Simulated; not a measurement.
# NbC (Niobocarbide, Fm-3m): zone-centre modes under pressure

Aim: how do the optical modes of NbC (Niobocarbide, Fm-3m) move with volume?

Program: an electronic-structure code. Level of theory: DFT LDA, scalar-relativistic, plane waves, PAW; PAW set soft_1. Results are calculated unless marked as measured.

Report form: the programs' logs are mostly left out.

## Step 1: The structure

It takes space group Fm-3m (No. 225, cubic). Conventional cell: a = 4.469 Å, b = 4.469 Å, c = 4.469 Å, α = 90.00°, β = 90.00°, γ = 90.00°. Nearest to C lie 6 Nb at 2.23 Å. Nearest to Nb lie 6 C at 2.23 Å. Farther neighbours are not listed.

## Step 2: A rough relaxation first

The start is far from rest, so a relaxation with loose tolerances brings it close first.

Contents of input.yaml:

```yaml
crystal:
  lattice:
    - [0.0, 2.23455, 2.23455]
    - [2.23455, 0.0, 2.23455]
    - [2.23455, 2.23455, 0.0]
  atoms:
    - { symbol: C, position: [0.5, 0.5, 0.5] }
    - { symbol: Nb, position: [0.0, 0.0, 0.0] }
kpoints:
  mp_grid: { grid: [8, 8, 8] }
hamiltonian:
  xc: lda
  pseudopotentials: { kind: paw, paw: { folder: soft_1 }, xc_functional: pbe }
scf:
  occupations: { method: gaussian, width: 0.1 }
output:
  forces: true
  stress: true
  eigenvalues: true
relax:
  adjacent_minimum: "off"
  f_tol: 0.05
  max_steps: 80
  cell: { stress_tol: 0.5 }
```

Command:

```
$ dft run input.yaml --threads 4 --pin off --max-ram 10240MiB --backend cpu --events-out ev --progress --plain --runs-dir out
```

The job ended after 1.3 s (4 threads of Arm Neoverse V1, shared host; peak memory 0.28 GiB).

Relaxation path:

| step | energy less that of the first step (eV) | largest force component (eV/Å) | pressure (GPa) | volume (Å³) |
| --- | --- | --- | --- | --- |
| 1 | 0.0000 | 0.0000 | -8.89 | 22.32 |
| 2 | -0.0133 | 0.0000 | 5.28 | 21.37 |
| 3 | -0.0183 | 0.0000 | -0.23 | 21.71 |
| 4* | -0.0177 | 0.0000 | -0.27 | 21.71 |

Relaxation steps marked * repeat the geometry before them on a plane-wave basis chosen anew for their cell, so energy and pressure can jump there.

The run keeps the 48 symmetry operations that it works with, so distortions that break them were not tested.

| conventional cell, symmetrised | before | after | change |
| --- | --- | --- | --- |
| a (Å) | 4.469 | 4.428 | -0.9 % |
| b (Å) | 4.469 | 4.428 | -0.9 % |
| c (Å) | 4.469 | 4.428 | -0.9 % |
| volume (Å³/atom) | 11.16 | 10.85 | -2.7 % |

Final coordinates:

```xyz
2
Lattice="0.0000 2.2141 2.2141 2.2141 0.0000 2.2141 2.2141 2.2141 0.0000" Properties=species:S:1:pos:R:3 pbc="T T T"
C     2.2141    2.2141    2.2141
Nb    0.0000    0.0000    0.0000
```

This step gave:

| Item | Value |
| --- | --- |
| pressure | -0.2707 GPa |
| volume per atom | 10.85 Å³ |
| gap on the k-mesh | 0 eV |

In this step the volume went from 11.16 to 10.85 Å³/atom.

## Step 3: Bringing the structure to rest

Harmonic phonons are second derivatives at a point where the forces vanish, and they are wanted at zero stress, so atoms and cell are relaxed first.

input.yaml, the sections that differ from step 2:

```yaml
crystal:
  lattice:
    - [0.0, 2.2141489242, 2.2141489242]
    - [2.2141489242, 0.0, 2.2141489242]
    - [2.2141489242, 2.2141489242, 0.0]
  atoms:
    - { symbol: C, position: [0.5, 0.5, 0.5] }
    - { symbol: Nb, position: [0.0, 0.0, 0.0] }
kpoints:
  mp_grid: { grid: [16, 16, 16] }
relax:
  adjacent_minimum: "off"
  f_tol: 0.005
  max_steps: 80
  cell: { stress_tol: 0.05 }
# hamiltonian, scf, output: as in step 2
```

The job ended after 3.3 s (4 threads; peak memory 0.34 GiB).

Little changed from the start: no atom moved by 0.005 Å and no cell edge by 0.1 %.

This step gave:

```
pressure : -0.001528 GPa
```

In this step the volume went from 10.85 to 10.85 Å³/atom.

## Step 4: Tight relaxation

Phonons need small forces and stress, so the relaxation is finished with tight tolerances on 16×16×16 k points.

input.yaml, the sections that differ from step 3:

```yaml
crystal:
  lattice:
    - [0.0, 2.2134951934, 2.2134951934]
    - [2.2134951934, 0.0, 2.2134951934]
    - [2.2134951934, 2.2134951934, 0.0]
  atoms:
    - { symbol: C, position: [0.5, 0.5, 0.5] }
    - { symbol: Nb, position: [0.0, 0.0, 0.0] }
scf:
  occupations: { method: methfessel_paxton, width: 0.2 }
relax:
  adjacent_minimum: "off"
  f_tol: 0.001
  max_steps: 60
  cell: { stress_tol: 0.01 }
# kpoints, hamiltonian, output: as in step 3
```

Elapsed: 2.8 s, on 4 threads; peak memory 0.34 GiB.

Little changed from the start: no atom moved by 0.005 Å and no cell edge by 0.1 %.

Numbers from this step:

| Quantity | Value |
| --- | --- |
| pressure | 0.007305 GPa |
| volume per atom | 10.84 Å³ |

The forces vanish by symmetry and the pressure is 0.007 GPa, within the tolerances set. The cell now holds 10.84 Å³/atom.

## Step 5: Modes at rest

Phonons follow from the second derivative of the energy, found here by linear response.

The modes at rest are the reference of the series.

input.yaml, the sections that differ from step 4:

```yaml
crystal:
  lattice:
    - [0.0, 2.2134451108, 2.2134451108]
    - [2.2134451108, 0.0, 2.2134451108]
    - [2.2134451108, 2.2134451108, 0.0]
  atoms:
    - { symbol: C, position: [0.5, 0.5, 0.5] }
    - { symbol: Nb, position: [0.0, 0.0, 0.0] }
output:
  eigenvalues: true
phonons:
  method: dfpt
# kpoints, hamiltonian, scf: as in step 4
# relax: removed
```

It took 8.7 s on 4 threads; peak memory 0.57 GiB; 32 s of CPU time.

This step gave:

* sum-rule residual before enforcement: 9.30e-5 eV/Å²
* point group: m-3m
* highest optical mode at the zone centre (no LO-TO term): 554.6 cm⁻¹
* lowest optical zone-centre mode: 554.6 cm⁻¹

Patterns of degenerate modes are one choice out of their space. Modes at Γ, with each element's share of the kinetic energy:

| mode | frequency (cm⁻¹) | symmetry | C % | Nb % |
| --- | --- | --- | --- | --- |
| 1 | 0.0 | acoustic | 11 | 89 |
| 2 | 0.0 | acoustic | 11 | 89 |
| 3 | 0.0 | acoustic | 11 | 89 |
| 4 | 554.6 | T1u | 89 | 11 |
| 5 | 554.6 | T1u | 89 | 11 |
| 6 | 554.6 | T1u | 89 | 11 |

Displacements in mode 4 (554.6 cm⁻¹), the largest set to 1:
```
C1   0.00  0.00  1.00
Nb2  0.00  0.00 -0.13
```

Before it was imposed, the acoustic sum rule was missed by 9.3e-5 eV/Å². Small misses are needed for a sound result but don't prove that mesh and cutoff are converged. The lowest optical mode is real, 555 cm⁻¹.

## Step 6: Ground state of a member: 1.06 times the volume at rest

The cell is set to 1.06 times the volume at rest; symmetry leaves nothing else free, so this is a single point.

input.yaml, the sections that differ from step 5:

```yaml
crystal:
  lattice:
    - [0.0, 2.2568570167, 2.2568570167]
    - [2.2568570167, 0.0, 2.2568570167]
    - [2.2568570167, 2.2568570167, 0.0]
  atoms:
    - { symbol: C, position: [0.5, 0.5, 0.5] }
    - { symbol: Nb, position: [0.0, 0.0, 0.0] }
output:
  forces: true
  stress: true
  eigenvalues: true
# kpoints, hamiltonian, scf: as in step 5
# phonons: removed
```

Elapsed: 1.1 s, on 4 threads; peak memory 0.33 GiB.

Numbers from this step:

* pressure: -17.18 GPa
* volume per atom: 11.50 Å³

The forces vanish by symmetry, at a pressure of -17.18 GPa.

## Step 7: Zone-centre modes of the member: 1.06 times the volume at rest

The zone-centre modes follow for 1.06 times the volume at rest.

input.yaml, as its differences from that of step 6:

```diff
@@ -16,4 +16,4 @@
 output:
-  forces: true
-  stress: true
   eigenvalues: true
+phonons:
+  method: dfpt
```

Elapsed: 8.9 s, on 4 threads; peak memory 0.59 GiB.

Numbers from this step:

- sum-rule residual before enforcement: 4.09e-5 eV/Å²
- highest optical mode at the zone centre (no LO-TO term): 491.9 cm⁻¹
- lowest optical zone-centre mode: 491.9 cm⁻¹

Patterns of degenerate modes are one choice out of their space. Modes at Γ, with each element's share of the kinetic energy:

| mode | frequency (cm⁻¹) | symmetry | C % | Nb % |
| --- | --- | --- | --- | --- |
| 1 | 0.0 | acoustic | 11 | 89 |
| 2 | 0.0 | acoustic | 11 | 89 |
| 3 | 0.0 | acoustic | 11 | 89 |
| 4 | 491.9 | T1u | 89 | 11 |
| 5 | 491.9 | T1u | 89 | 11 |
| 6 | 491.9 | T1u | 89 | 11 |

The optical mode lies at 491.9 cm⁻¹.

Between step 5 and this run (volume ratio 1.06) the value for the highest optical mode at the zone centre (no LO-TO term) moves from 555 cm⁻¹ to 492 cm⁻¹ (-11 %).

## Step 8: Ground state of a member: 0.9 times the volume at rest

The cell is set to 0.9 times the volume at rest; symmetry leaves nothing else free, so this is a single point.

input.yaml, the sections that differ from step 7:

```yaml
crystal:
  lattice:
    - [0.0, 2.1370577579, 2.1370577579]
    - [2.1370577579, 0.0, 2.1370577579]
    - [2.1370577579, 2.1370577579, 0.0]
  atoms:
    - { symbol: C, position: [0.5, 0.5, 0.5] }
    - { symbol: Nb, position: [0.0, 0.0, 0.0] }
output:
  forces: true
  stress: true
  eigenvalues: true
# kpoints, hamiltonian, scf: as in step 7
# phonons: removed
```

It took 1.2 s on 4 threads; peak memory 0.32 GiB; 3.9 s of CPU time.

This step gave:

* pressure: 43.73 GPa
* volume per atom: 9.760 Å³

The forces vanish by symmetry, at a pressure of 43.73 GPa.

## Step 9: Zone-centre modes of the member: 0.9 times the volume at rest

The zone-centre modes follow for 0.9 times the volume at rest.

input.yaml, as its differences from that of step 8:

```diff
@@ -16,4 +16,4 @@
 output:
-  forces: true
-  stress: true
   eigenvalues: true
+phonons:
+  method: dfpt
```

Run time: 8.2 s. Hardware: 4 threads; peak memory 0.55 GiB; 30 s of CPU time.

Numbers from this step:

```yaml
sum_rule_residual_before_enforcement: 5.38e-5 eV/Å²
highest_optical_mode_at_the_zone_centre_no_lo_to_term: 667.1 cm⁻¹
lowest_optical_zone_centre_mode: 667.1 cm⁻¹
```

Patterns of degenerate modes are one choice out of their space. The modes at Γ (shares of kinetic energy by element, %):

| mode | frequency (cm⁻¹) | symmetry | C % | Nb % |
| --- | --- | --- | --- | --- |
| 1 | 0.0 | acoustic | 11 | 89 |
| 2 | 0.0 | acoustic | 11 | 89 |
| 3 | 0.0 | acoustic | 11 | 89 |
| 4 | 667.1 | T1u | 89 | 11 |
| 5 | 667.1 | T1u | 89 | 11 |
| 6 | 667.1 | T1u | 89 | 11 |

The optical mode lies at 667.1 cm⁻¹.

For the highest optical mode at the zone centre (no LO-TO term), step 5 gave 555 cm⁻¹; this run, with volume ratio 0.9, gives 667 cm⁻¹ (+20 %).

## Step 10: The series together

The members are set side by side, also those not shown above.

Each row is one cell with its response, relaxed at fixed volume as far as symmetry leaves anything free; energies are extrapolated to zero smearing, and E0 is that at rest; shape and atoms are relaxed in each cell where symmetry leaves them free; all runs use 16×16×16 k points and Methfessel-Paxton smearing of 0.2 eV. State of the crystal along the series:

| volume ratio | V (Å³/atom) | pressure (GPa) | E - E0 (meV/atom) |
| --- | --- | --- | --- |
| 0.9 | 9.76 | 43.73 | 135.2 |
| 0.92 | 9.977 | 33.07 | 83.39 |
| 0.94 | 10.19 | 23.48 | 45.23 |
| 0.96 | 10.41 | 14.83 | 19.4 |
| 0.98 | 10.63 | 7.034 | 4.688 |
| 0.99 | 10.74 | 3.43 | 1.148 |
| 1 | 10.84 | 0.007305 | 0 |
| 1.02 | 11.06 | -6.327 | 4.349 |
| 1.04 | 11.28 | -12.04 | 16.84 |
| 1.06 | 11.49 | -17.18 | 36.68 |

Each mode is tracked from rest by its pattern, and modes that stay within 0.3 cm⁻¹ of each other stand once; shape and atoms are relaxed in each cell where symmetry leaves them free; all runs use 16×16×16 k points and Methfessel-Paxton smearing of 0.2 eV. Optical modes along the series:

| V (Å³/atom) | mode 4 T1u (cm⁻¹) |
| --- | --- |
| 9.76 | 667.1 |
| 9.977 | 643.7 |
| 10.19 | 620.7 |
| 10.41 | 598.2 |
| 10.63 | 576.2 |
| 10.74 | 565.3 |
| 10.84 | 554.6 |
| 11.06 | 533.3 |
| 11.28 | 512.5 |
| 11.49 | 491.9 |

From cubic fits (parabolas where under five rows exist) of ln ω and P against ln V through the rows within about 4 % of rest: γ = −d ln ω / d ln V and dω/dP = γ ω / B. Slopes at rest:

| mode | fitted frequency at rest (cm⁻¹) | Grüneisen parameter γ | dω/dP (cm⁻¹/GPa) |
| --- | --- | --- | --- |
| mode 4 T1u | 554.6 | 1.94 | 3.21 |

## Step 11: Outcome

```
members                                                          : 10
highest optical mode at the zone centre (no LO-TO term), at rest : 554.6 cm⁻¹
bulk modulus at rest                                             : 334 GPa
mode 4 T1u, γ                                                    : 1.94
```

What this shows: The series spans -17.2 to 43.7 GPa, and the slope at rest gives a bulk modulus of 334 GPa. The optical mode has γ = 1.94 and moves by 3.2 cm⁻¹ for each GPa. One k mesh and one cutoff serve the ground states and modes of all volumes. These are harmonic frequencies at zero temperature: anharmonic shifts, linewidths and thermal expansion are left out. With no gap, or one that is small against the smearing, the frequencies hang on the k mesh and the smearing, most of all near Kohn anomalies. The runs are without spin polarisation, although the cell has an odd electron count. The PAW files were made for PBE; the program adapts parts of them to the functional of the run, but their partial waves stay those of PBE, an approximation that was not tested in this session. Only the zone centre was solved, so an instability at another wavevector cannot show here.

[Logs are printed without paths, hosts, clocks, repeated set-up lines and the standing remarks that a program may print on its own settings, such as how far it seeks lower states.]

[Hosts, paths, dates, database ids (printed as entryN), source tags and the programs' standing remarks are cut or masked in the printed files.]
